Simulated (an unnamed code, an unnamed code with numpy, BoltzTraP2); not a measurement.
# Band extrema and thermoelectric coefficients of BAs, part 2 of 2

Aim: where do the bands of BAs have their extrema, how heavy are electrons and holes, and what Seebeck coefficient follows?

unnamed code; DFT PBE, scalar-relativistic, plane waves, PAW.

So far, gap on the ground-state mesh (eV): step 2 (a first look on a coarse mesh) 1.28; step 3 (relaxing cell and atoms, k-mesh 10×10×10, smearing width 0.02 eV) 1.20. The relaxed cell has a = 4.809 Å (conventional setting).

## Step 6: Locating the extrema

An extremum need not lie on a mesh point. Small steps around each candidate give slope and curvature, and a Newton step moves towards the true extremum.

The input, input.yaml:

```yaml
crystal:
  lattice:
    - [0.0, 2.4046442926, 2.4046442926]
    - [2.4046442926, 0.0, 2.4046442926]
    - [2.4046442926, 2.4046442926, 0.0]
  atoms:
    - { symbol: B, position: [0.0, 0.0, 0.0] }
    - { symbol: As, position: [0.75, 0.75, 0.75] }
kpoints:
  mp_grid: { grid: [10, 10, 10] }
hamiltonian:
  xc: pbe
scf:
  occupations: { method: gaussian, width: 0.01 }
  n_extra_bands: 8
output:
  eigenvalues: true
  eigenstates:
    kpoints:
      - [0.0, 0.416666667, 0.416666667]
      - [0.0, 0.434708863, 0.434708863]
      - [0.018042196, 0.416666667, 0.434708863]
      - [0.018042196, 0.434708863, 0.416666667]
      - [0.012757759, 0.429424426, 0.442182185]
      - [-0.012757759, 0.429424426, 0.416666667]
      - [0.012757759, 0.442182185, 0.429424426]
      - [-0.012757759, 0.416666667, 0.429424426]
      - [0.025515518, 0.429424426, 0.429424426]
      - [0.0, 0.403908908, 0.429424426]
      - [0.0, 0.398624471, 0.398624471]
      - [-0.018042196, 0.416666667, 0.398624471]
      - [-0.018042196, 0.398624471, 0.416666667]
      - [-0.012757759, 0.403908908, 0.391151149]
      - [0.012757759, 0.403908908, 0.416666667]
      - [-0.012757759, 0.391151149, 0.403908908]
      - [0.012757759, 0.416666667, 0.403908908]
      - [-0.025515518, 0.403908908, 0.403908908]
      - [0.0, 0.429424426, 0.403908908]
checkpoint:
  read: start.run
  write: ck
  compress: false
  write_wavefunctions: false
  write_every: 100000
```

The run is started by

```console
dft run input.yaml --threads 2 --pin off --max-ram 5120MiB --backend cpu --events-out ev --progress --plain --runs-dir out
```

Numbers of over 12 decimals in the logs are rounded to 6 here.

The log of the run:

```text
[...]
Crystal: 2 atoms, lattice volume = 27.809 Å³
Basis set: ecut = 420 eV, 537 PW (Γ)
Bands: 17, of which v1, the nominal top of the filled ones, is band 9 counted from 1 (8 counted from 0)
Symmetry: 24 space group operations
[...]
k-points: 47 of 1000 (time reversal used)
[...]
SCF iter   6: F=-5012.104991 eV  HF=-5012.104991 eV  |F-HF|=0.00e0  |Δ(HF+E_count)|=    0.00e0  Δρ=1.20e-10  dr2=3.09e-18  ethr=1.00e-12  ⟨swp⟩=1.0  Hψ=1786  notcnv=0
SCF 1 converged in 6 iterations: F = -5012.104991 eV  dr2 = 3.09e-18
[...]
SCF converged after 6 iterations
Free energy (F): -5012.104991 eV
[...]
Internal energy: -5012.104991 eV  (E = F + TS)
E sigma→0 (E₀):  -5012.104991 eV
Fermi energy:    11.408025 eV
[...]
--- Band table (eV; the first three rows and the last of 47) ---
  k-point 0: bands = [... 5 lower, -4.4148, 10.8059, 10.8059, 10.8059, 14.0618, 14.0618, 14.0618, 15.2243, ... 4 higher]
  k-point 1: bands = [... 5 lower, -4.2536, 9.4226, 10.5118, 10.5118, 14.1613, 14.4506, 14.4506, 16.1499, ... 4 higher]
  k-point 2: bands = [... 5 lower, -3.7785, 7.0923, 9.9493, 9.9493, 13.9136, 15.1582, 15.1582, 17.8232, ... 4 higher]
  k-point 46: bands = [... 5 lower, -0.2033, 2.7907, 5.5719, 5.8230, 15.3284, 15.6135, 18.5174, 18.6538, ... 4 higher]
```

Run time: 0.58 s. Hardware: 2 threads of AMD EPYC 9R45, shared host; peak memory 0.36 GiB; 0.99 s of CPU time.

## Step 7: Search between mesh points

input.yaml, the sections that differ from step 6:

```yaml
output:
  eigenvalues: true
  eigenstates:
    kpoints:
      - [0.0, 0.3989245, 0.3989245]
      - [0.0, 0.404938565, 0.404938565]
      - [0.006014065, 0.3989245, 0.404938565]
      - [0.006014065, 0.404938565, 0.3989245]
      - [0.004252586, 0.403177086, 0.407429673]
      - [-0.004252586, 0.403177086, 0.3989245]
      - [0.004252586, 0.407429673, 0.403177086]
      - [-0.004252586, 0.3989245, 0.403177086]
      - [0.008505173, 0.403177086, 0.403177086]
      - [0.0, 0.394671914, 0.403177086]
      - [0.0, 0.392910435, 0.392910435]
      - [-0.006014065, 0.3989245, 0.392910435]
      - [-0.006014065, 0.392910435, 0.3989245]
      - [-0.004252586, 0.394671914, 0.390419327]
      - [0.004252586, 0.394671914, 0.3989245]
      - [-0.004252586, 0.390419327, 0.394671914]
      - [0.004252586, 0.3989245, 0.394671914]
      - [-0.008505173, 0.394671914, 0.394671914]
      - [0.0, 0.403177086, 0.394671914]
# crystal, kpoints, hamiltonian, scf, checkpoint: as in step 6
```

The log of the run:

```text
[...]
Crystal: 2 atoms, lattice volume = 27.809 Å³
Basis set: ecut = 420 eV, 537 PW (Γ)
Bands: 17, of which v1, the nominal top of the filled ones, is band 9 counted from 1 (8 counted from 0)
Symmetry: 24 space group operations
[...]
k-points: 47 of 1000 (time reversal used)
[...]
--- Band table (eV; the first three rows and the last of 47) ---
  k-point 0: bands = [... 5 lower, -4.4148, 10.8059, 10.8059, 10.8059, 14.0618, 14.0618, 14.0618, 15.2243, ... 4 higher]
  k-point 1: bands = [... 5 lower, -4.2536, 9.4226, 10.5118, 10.5118, 14.1613, 14.4506, 14.4506, 16.1499, ... 4 higher]
  k-point 2: bands = [... 5 lower, -3.7785, 7.0923, 9.9493, 9.9493, 13.9136, 15.1582, 15.1582, 17.8232, ... 4 higher]
  k-point 46: bands = [... 5 lower, -0.2033, 2.7907, 5.5719, 5.8230, 15.3284, 15.6135, 18.5174, 18.6538, ... 4 higher]
[key lines of the parts left out:]
SCF converged after 6 iterations
Free energy (F): -5012.104991 eV
Fermi energy:    11.408025 eV
```

Run time: 0.54 s. Hardware: 2 threads; peak memory 0.35 GiB; 0.94 s of CPU time.

## Step 8: Curvature at the band edges

Central differences along 13 directions give the curvature at each extremum. Two step lengths are used, which the caption names.

input.yaml, the sections that differ from step 7:

```yaml
output:
  eigenvalues: true
  eigenstates:
    kpoints:
      - [0.0, 0.397960104, 0.397960104]
      - [0.0, 0.401021792, 0.401021792]
      - [0.003061688, 0.397960104, 0.401021792]
      - [0.003061688, 0.401021792, 0.397960104]
      - [0.00216494, 0.400125044, 0.402289985]
      - [-0.00216494, 0.400125044, 0.397960104]
      - [0.00216494, 0.402289985, 0.400125044]
      - [-0.00216494, 0.397960104, 0.400125044]
      [... 98 more points cut here ...]
# crystal, kpoints, hamiltonian, scf, checkpoint: as in step 7
```

The log of the run:

```text
[...]
Crystal: 2 atoms, lattice volume = 27.809 Å³
Basis set: ecut = 420 eV, 537 PW (Γ)
Bands: 17, of which v1, the nominal top of the filled ones, is band 9 counted from 1 (8 counted from 0)
Symmetry: 24 space group operations
[...]
k-points: 47 of 1000 (time reversal used)
[...]
SCF iter   6: F=-5012.104991 eV  HF=-5012.104991 eV  |F-HF|=0.00e0  |Δ(HF+E_count)|=    0.00e0  Δρ=1.20e-10  dr2=3.09e-18  ethr=1.00e-12  ⟨swp⟩=1.0  Hψ=1786  notcnv=0
SCF 1 converged in 6 iterations: F = -5012.104991 eV  dr2 = 3.09e-18
[...]
SCF converged after 6 iterations
Free energy (F): -5012.104991 eV
[...]
Internal energy: -5012.104991 eV  (E = F + TS)
E sigma→0 (E₀):  -5012.104991 eV
Fermi energy:    11.408025 eV
[...]
--- Band table (eV; the first three rows and the last of 47) ---
  k-point 0: bands = [... 5 lower, -4.4148, 10.8059, 10.8059, 10.8059, 14.0618, 14.0618, 14.0618, 15.2243, ... 4 higher]
  k-point 1: bands = [... 5 lower, -4.2536, 9.4226, 10.5118, 10.5118, 14.1613, 14.4506, 14.4506, 16.1499, ... 4 higher]
  k-point 2: bands = [... 5 lower, -3.7785, 7.0923, 9.9493, 9.9493, 13.9136, 15.1582, 15.1582, 17.8232, ... 4 higher]
  k-point 46: bands = [... 5 lower, -0.2033, 2.7907, 5.5719, 5.8230, 15.3284, 15.6135, 18.5174, 18.6538, ... 4 higher]
```

It took 0.83 s on 2 threads; peak memory 0.35 GiB.

This step gave:

- gap: 1.204 eV
- least direct gap at the extrema: 3.256 eV

Principal masses from central differences at 0.008 and 0.03 1/Å; none where several bands meet, where no mass tensor could be fitted or where the gap at the point is too small for a parabola. Band extrema:

```tsv
band	point	k1	k2	k3	valleys in the zone	degeneracy	E - E_VBM (eV)	direct gap there (eV)	m1 (m_e)	m2 (m_e)	m3 (m_e)	DOS mass of one valley (m_e)	conductivity mass (m_e)	non-parabolicity (1/eV)
conduction	Γ-X 0.80	0	0.398	0.398	6	1	1.204	4.965	0.216	0.216	1.09	0.371	0.295	-
valence	Γ	0	0	0	1	3	0	3.256	-	-	-	-	-	-
```

Cartesian directions of the cell. Directional masses, by row:

```tsv
band	point	branch from the edge	offset from the edge (eV)	m along 100 (m_e)	m along 010 (m_e)	m along 001 (m_e)	m along 110 (m_e)	m along 101 (m_e)	m along 011 (m_e)	m along 111 (m_e)
conduction	Γ-X 0.80	1	0	1.1	0.216	0.216	0.36	0.36	0.216	0.295
valence	Γ	1	0	0.237	0.237	0.237	1.89	1.89	1.89	0.569
valence	Γ	2	0	0.237	0.237	0.237	0.237	0.237	0.237	0.569
valence	Γ	3	0	0.213	0.213	0.213	0.119	0.119	0.119	0.104
```

The band alignment (eV, zero at the valence-band maximum):

```tsv
	energy (eV)
conduction Γ-X 0.80	1.20
valence Γ	0.00
valence Γ	0.00
valence Γ	0.00
```

The refined gap is 1.204 eV, within a few meV of the value on the ground-state mesh. The valence top is threefold here, which spin–orbit coupling would split.

## Step 9: Boltzmann transport at constant relaxation time

The bands are interpolated by star functions and summed on a fine mesh. With rigid bands and one relaxation time τ, the Seebeck coefficient is free of τ and the conductivities scale with it.

This step: DFT PBE, scalar-relativistic, plane waves, PAW (unnamed code with numpy post-processing).

This step gave:

```yaml
hole_density_of_states_mass_at_300_k: 0.837 m_e, all valleys
electron_density_of_states_mass_at_300_k: 1.19 m_e, all valleys; rough where light
gap_used: 1.204 eV
```

Rigid bands, constant relaxation time; rows that the mesh does not resolve are left out; x, y and z agree. Transport, by row, the first 40 of 48 rows:

```tsv
T (K)	doping (cm^-3, + holes)	mu - E_VBM (eV)	S x (uV/K)	sigma/tau x (1/(Ω m s))	kappa_e/tau x (W/(m K s))	S² sigma/tau x (W/(m K² s))	R_H, B along z (cm³/C)	Lorenz number (1e-8 V²/K²)	conductivity mass (m_e)	minority/majority carriers	mean S with tau ~ 1/DOS (uV/K)
300	-1.00e21	1.469	-41.5	7.62e19	5.51e14	1.31e11	-0.00472	2.41	0.37	4.00e-27	-13.2
300	-3.00e20	1.327	-81.5	2.55e19	1.68e14	1.69e11	-0.0177	2.2	0.332	3.30e-24	-52.2
300	-1.00e20	1.257	-146.3	8.78e18	5.28e13	1.88e11	-0.054	2	0.321	1.50e-22	-109.8
300	-3.00e19	1.209	-237.7	2.66e18	1.50e13	1.51e11	-0.18	1.87	0.317	3.10e-21	-197.5
300	-1.00e19	1.176	-328.8	8.91e17	4.87e12	9.63e10	-0.542	1.82	0.316	3.40e-20	-287.3
300	-3.00e18	1.143	-431.4	2.67e17	1.45e12	4.98e10	-1.81	1.8	0.316	4.00e-19	-389.4
300	-1.00e18	1.114	-525.7	8.92e16	4.81e11	2.46e10	-5.41	1.8	0.316	3.70e-18	-483.5
300	-1.00e17	1.054	-724	8.92e15	4.81e10	4.67e9	-54.1	1.8	0.316	3.70e-16	-681.7
300	1.00e17	0.1359	700.1	9.97e15	6.12e10	4.89e9	56.4	2.05	0.283	3.70e-16	611
300	1.00e18	0.076	502.3	9.98e16	6.12e11	2.52e10	5.63	2.04	0.282	3.60e-18	413.4
300	3.00e18	0.0468	408.8	3.00e17	1.83e12	5.01e10	1.87	2.03	0.282	3.90e-19	320.6
300	1.00e19	0.013	308.9	1.00e18	6.04e12	9.58e10	0.553	2	0.281	3.20e-20	223.6
300	3.00e19	-0.022	223	3.03e18	1.75e13	1.51e11	0.179	1.93	0.279	2.70e-21	149.7
300	1.00e20	-0.072	134.8	1.00e19	5.68e13	1.82e11	0.0506	1.89	0.282	1.20e-22	99.1
300	3.00e20	-0.1511	65.5	2.84e19	1.86e14	1.22e11	0.0158	2.18	0.298	1.90e-24	47
300	1.00e21	-0.3321	31.1	8.29e19	5.88e14	8.01e10	0.0047	2.36	0.34	5.10e-28	15.5
600	-1.00e21	1.457	-82.8	7.51e19	1.04e15	5.15e11	-0.00461	2.3	0.375	3.90e-14	-40.2
600	-3.00e20	1.308	-145.9	2.46e19	3.04e14	5.23e11	-0.0172	2.07	0.344	2.30e-12	-99.6
600	-1.00e20	1.22	-226.2	8.42e18	9.76e13	4.31e11	-0.0526	1.93	0.335	3.80e-11	-178
600	-3.00e19	1.147	-324.7	2.55e18	2.87e13	2.69e11	-0.177	1.87	0.331	5.30e-10	-275.5
600	-1.00e19	1.086	-417.8	8.53e17	9.49e12	1.49e11	-0.53	1.85	0.33	5.10e-9	-368.3
600	-3.00e18	1.023	-521	2.56e17	2.84e12	6.95e10	-1.77	1.85	0.33	5.70e-8	-471.3
600	-1.00e18	0.9659	-615.5	8.54e16	9.46e11	3.24e10	-5.31	1.85	0.33	5.20e-7	-565.8
600	-1.00e17	0.8467	-813.7	8.54e15	9.64e10	5.66e9	-53.1	1.88	0.33	5.20e-5	-764
600	1.00e17	0.3368	790	9.69e15	1.01e11	6.05e9	50.9	1.74	0.291	5.20e-5	729.8
600	1.00e18	0.2176	591.8	9.69e16	9.95e11	3.39e10	5.09	1.71	0.291	5.20e-7	531.8
600	3.00e18	0.1604	497.3	2.91e17	2.99e12	7.19e10	1.7	1.71	0.291	5.70e-8	437.8
600	1.00e19	0.0966	394.2	9.68e17	9.96e12	1.50e11	0.507	1.71	0.291	5.00e-9	336.4
600	3.00e19	0.0356	301.2	2.90e18	3.00e13	2.63e11	0.168	1.73	0.292	5.10e-10	247.8
600	1.00e20	-0.041	202.4	9.53e18	1.02e14	3.90e11	0.0492	1.79	0.296	3.50e-11	160.3
600	3.00e20	-0.1378	120.8	2.74e19	3.27e14	4.00e11	0.0158	1.98	0.308	1.80e-12	88.5
600	1.00e21	-0.3251	60.8	8.17e19	1.12e15	3.02e11	0.0047	2.28	0.345	1.40e-14	33.6
900	-1.00e21	1.438	-119.7	7.38e19	1.47e15	1.06e12	-0.00448	2.21	0.382	1.20e-9	-69
900	-3.00e20	1.273	-195.7	2.36e19	4.35e14	9.04e11	-0.0164	2.05	0.358	3.30e-8	-139.7
900	-1.00e20	1.165	-281	8.05e18	1.42e14	6.36e11	-0.0506	1.97	0.35	4.10e-7	-224.2
900	-3.00e19	1.062	-381.4	2.44e18	4.24e13	3.54e11	-0.17	1.93	0.347	5.10e-6	-324.3
900	-1.00e19	0.9746	-475	8.14e17	1.42e13	1.84e11	-0.511	1.94	0.346	4.70e-5	-417.7
900	-3.00e18	0.8804	-577.4	2.45e17	4.64e12	8.15e10	-1.7	2.11	0.346	5.30e-4	-519.8
900	-1.00e18	0.7953	-663.2	8.23e16	2.66e12	3.62e10	-5	3.59	0.344	0.0047	-602.8
900	-1.00e17	0.6397	-439.8	1.43e16	7.38e12	2.76e9	-15.2	57.4	-	0.26	-295.3
```

Mean of the diagonal. Seebeck coefficient against p-type doping:

```tsv
p-type doping (cm^-3)	300 K (μV/K)	600 K (μV/K)	900 K (μV/K)
1.0e17	700	790	482
1.0e18	502	592	633
3.0e18	409	497	546
1.0e19	309	394	443
3.0e19	223	301	349
1.0e20	135	202	248
3.0e20	65.5	121	163
1.0e21	31.1	60.8	88.6
```

The density of states by energy, zero at the valence-band maximum; read off at these points:

```tsv
energy (eV)	density of states (states/eV/cell)
-1.50	0.575
-1.40	0.528
-1.30	0.418
-1.20	0.392
-1.10	0.354
-1.00	0.346
-0.90	0.288
-0.80	0.244
-0.70	0.204
-0.60	0.185
-0.50	0.15
-0.40	0.122
-0.30	0.120
-0.20	0.091
-0.10	0.061
0.00	0.004
0.10	0
0.20	0
0.30	0
0.40	0
0.50	0
0.60	0
0.70	0
0.80	0
0.90	0
1.00	0
1.10	0
1.20	0
1.30	0.095
1.40	0.130
1.50	0.219
1.60	0.28
1.70	0.311
1.80	0.347
1.90	0.388
2.00	0.38
2.02	0.505
2.10	0.462
2.20	0.52
2.30	0.547
2.40	0.589
2.50	0.57
2.52	0.7
2.60	0.743
2.66	0.82
2.70	0.869
```

The hot, lightly doped rows show conduction by both carriers. Its onset is set by the gap, which a semilocal level does not get right.

Settings: bands on 24×24×24 points, 2526 star functions (5 a point), sums on 120×120×120; no shift of the gap.

The thermal density-of-states mass of electrons, 1.2 mₑ, agrees with 1.2 mₑ from the curvature and the valley count.

## Step 10: The same bands in BoltzTraP2

A public code on the same bands checks the own sums.

This step: DFT PBE, scalar-relativistic, plane waves, PAW; rigid bands, constant relaxation time (BoltzTraP2 26.3.1).

The run is started by

```console
btp2 -vv -n 2 interpolate -m 10 -e -0.2 -E 0.2 boltztrap.boltztrap
btp2 -vv -n 2 integrate interpolation.bt2 300:801:250
```

The log of the run:

```text
[... loader messages cut ...]
INFO    │ successfully loaded a VASP calculation
INFO    │ Fermi energy: 0.419239
INFO    │ Number of independent second-order linear response tensors: 1
INFO    │ Nvalence (before BANDANA) = 18.0
INFO    │ BANDANA output
INFO    │ 6 0.079879 0.397108 True
INFO    │ 7 0.179044 0.397108 True
INFO    │ 8 0.210841 0.397108 True
INFO    │ 9 0.441675 0.590444 True
INFO    │ 10 0.451029 0.668391 True
INFO    │ 11 0.516762 0.808643 True
INFO    │ 12 0.559482 0.808643 True
INFO    │ Nvalence (after BANDANA chops off low and high lying bands) = 6.0
INFO    │ there are 413 irreducible k points in the input
INFO    │ 4130 irreducible k points have been requested
INFO    │ 48 unique rotations
INFO    │ 198240 total k points in the sphere
INFO    │ 4645 irreducible k points have been generated
INFO    │ the interpolation took 2.12 s
INFO    │ about to save the results to <dir>
INFO    │ saving the results took 0.218 s
INFO    │ successfully loaded a BT2 calculation
INFO    │ Fermi energy: 0.419239
INFO    │ sucessfully loaded interpolation.bt2
INFO    │ rebuilding the bands took 1.9 s
INFO    │ computing the DOS took 0.963 s
INFO    │ smoothing the DOS took 0.000452 s
INFO    │ Temperatures: [300. 550. 800.]
INFO    │ Fermi level from DFT: 0.419239
INFO    │ Refined Fermi level: 0.419342
INFO    │ Intrinsic chemical potential for each T: [0.41934164 0.41934164 0.41934164]
INFO    │ Chemical potentials: [0.10347559 0.10395057 0.10442556 ... 0.78413131 0.78460629 0.78508128]
INFO    │ computing the FD moments took 0.315 s
INFO    │ trace output file: interpolation.trace
INFO    │ conductivity/seebeck output file: interpolation.condtens
INFO    │ Hall coefficient output file: interpolation.halltens
INFO    │ JSON output file: interpolation.btj
```

Wall time 7.9 s (2 threads); peak memory 1.4 GiB.

Resolved: 1.6 or more steps of the interpolation mesh to the thermal or Fermi wavevector, and some 400 points in the thermal shell; interpolated between the rows of .condtens and .halltens to the stated doping; x, y and z agree. Transport, by row:

```tsv
T (K)	doping (cm^-3, + holes)	mu - E_VBM (eV)	S x (uV/K)	sigma/tau x (1/(Ω m s))	kappa_e/tau x (W/(m K s))	R_H xyz, B along z (cm³/C)	resolved by the mesh
300	-1.00e21	1.469	-40.4	7.53e19	5.59e14	-0.0048	yes
300	-3.00e20	1.327	-81.3	2.55e19	1.69e14	-0.0177	no
300	-1.00e20	1.257	-146.9	8.81e18	5.32e13	-0.0537	no
300	-3.00e19	1.21	-236.9	2.70e18	1.52e13	-0.178	yes
300	-1.00e19	1.177	-327.6	9.06e17	4.97e12	-0.532	yes
300	-1.00e18	1.115	-524.3	9.09e16	4.90e11	-5.3	yes
300	1.00e18	0.0761	500.6	1.00e17	6.22e11	5.67	no
300	1.00e19	0.0131	308.2	1.01e18	6.07e12	0.562	no
300	3.00e19	-0.0221	222.8	3.04e18	1.74e13	0.182	no
300	1.00e20	-0.0718	134	9.96e18	5.68e13	0.0513	no
300	3.00e20	-0.1508	63.4	2.81e19	1.85e14	0.0161	no
300	1.00e21	-0.3323	34.4	8.12e19	5.98e14	0.0044	yes
550	-1.00e21	1.46	-76.1	7.51e19	9.63e14	-0.00464	yes
550	-3.00e20	1.312	-136.5	2.48e19	2.82e14	-0.0172	yes
550	-1.00e20	1.228	-215.4	8.52e18	9.02e13	-0.0527	yes
550	-3.00e19	1.159	-313.1	2.59e18	2.65e13	-0.176	yes
550	-1.00e19	1.104	-405.9	8.66e17	8.77e12	-0.529	yes
550	-1.00e18	0.9929	-603.5	8.67e16	8.72e11	-5.3	yes
550	1.00e18	0.1924	580.7	9.75e16	9.23e11	5.21	yes
550	1.00e19	0.0812	383.3	9.73e17	9.24e12	0.518	yes
550	3.00e19	0.0247	290.7	2.91e18	2.78e13	0.171	yes
550	1.00e20	-0.0472	192.8	9.56e18	9.43e13	0.0499	yes
550	3.00e20	-0.1406	112.7	2.74e19	3.03e14	0.016	yes
550	1.00e21	-0.3267	56.2	8.14e19	1.03e15	0.00468	yes
800	-1.00e21	1.446	-108	7.42e19	1.33e15	-0.00452	yes
800	-3.00e20	1.286	-180.4	2.39e19	3.92e14	-0.0167	yes
800	-1.00e20	1.185	-264.5	8.19e18	1.28e14	-0.0512	yes
800	-3.00e19	1.093	-364.3	2.48e18	3.79e13	-0.172	yes
800	-1.00e19	1.014	-457.8	8.30e17	1.26e13	-0.516	yes
800	-1.00e18	0.8542	-654.6	8.31e16	1.38e12	-5.15	yes
800	1.00e18	0.3244	625.3	9.36e16	1.38e12	5.01	yes
800	1.00e19	0.1641	428.2	9.34e17	1.28e13	0.501	yes
800	3.00e19	0.0847	334.6	2.79e18	3.86e13	0.166	yes
800	1.00e20	-0.0109	234.4	9.19e18	1.31e14	0.0491	yes
800	3.00e20	-0.1219	149.9	2.66e19	4.10e14	0.016	yes
800	1.00e21	-0.3178	79.7	8.05e19	1.41e15	0.00471	yes
```

Where its mesh resolves the carriers it lies within 4 µV/K of the own sums, in the mean over directions.

## Step 11: What came out

```
gap                                                      : 1.204 eV, indirect
valence-band maximum                                     : Γ
conduction-band minimum                                  : Γ–X at 0.80
electron masses (mₑ)                                     : 0.216, 0.216, 1.09
electron valleys                                         : 6
hole masses along [100], from the top branch down (mₑ)   : 0.237, 0.237, 0.213
hole masses along [111], from the top branch down (mₑ)   : 0.569, 0.569, 0.104
Seebeck coefficient at 300 K, n-type 1e19 cm⁻³ (x, y, z) : -329, -329, -329 µV/K
Seebeck coefficient at 300 K, p-type 1e19 cm⁻³ (x, y, z) : 309, 309, 309 µV/K
```

What this shows: BAs has an indirect gap of 1.20 eV at this level, from Γ to Γ–X at 0.80, with conductivity masses of 0.29 mₑ (from the curvature) for electrons and 0.28 mₑ (thermal average) for holes. The conduction valley is strongly anisotropic: its heaviest mass is 5.0 times its lightest. The valence top is 3-fold degenerate, so holes have several branches whose masses depend on direction. Spin–orbit coupling, left out here, would split a branch off, which lowers the hole density of states and the p-type Seebeck coefficient. At 1e20 cm⁻³ and 300 K the power factor over τ is about equal for electrons and holes. At low doping and high temperature, carriers excited across this gap cut the Seebeck coefficient and raise the Lorenz number. BoltzTraP2 and the finer own interpolation differ by 1 µV/K in the median over 5 shared points, 3 at most. Between 1e17 and 1e18 cm⁻³ the Seebeck coefficient of holes falls by 198 µV/K, the (k/e) ln 10 = 198 µV/K a decade of a non-degenerate gas. Semilocal functionals usually give gaps that are too small, and light masses that are too light along with them. Spin–orbit coupling is left out, which can shift and split bands of the heavier elements.

Computed beside measured:

| quantity | measured | PBE |
| --- | --- | --- |
| band gap (direct gap) (eV) | 4.12 | 3.26 (-0.86 eV) |

Measured values from arxiv:1911.04914 (2019).

How well it matches: The band gap is off by -0.86 eV: a clear miss. Local and semilocal functionals usually give gaps below the measured ones. An optical gap can lie under the band gap by the exciton's binding. Zero-point and thermal motion shift the measured gap.

[Launcher and loader lines and one remark on files are left out of these logs.]

[Logs are printed without paths, hosts, clocks, repeated set-up lines and the standing remarks that a program may print on its own settings, such as how far it seeks lower states.]

[Hosts, paths, dates, database ids (printed as entryN), source tags and the programs' standing remarks are cut or masked in the printed files.]
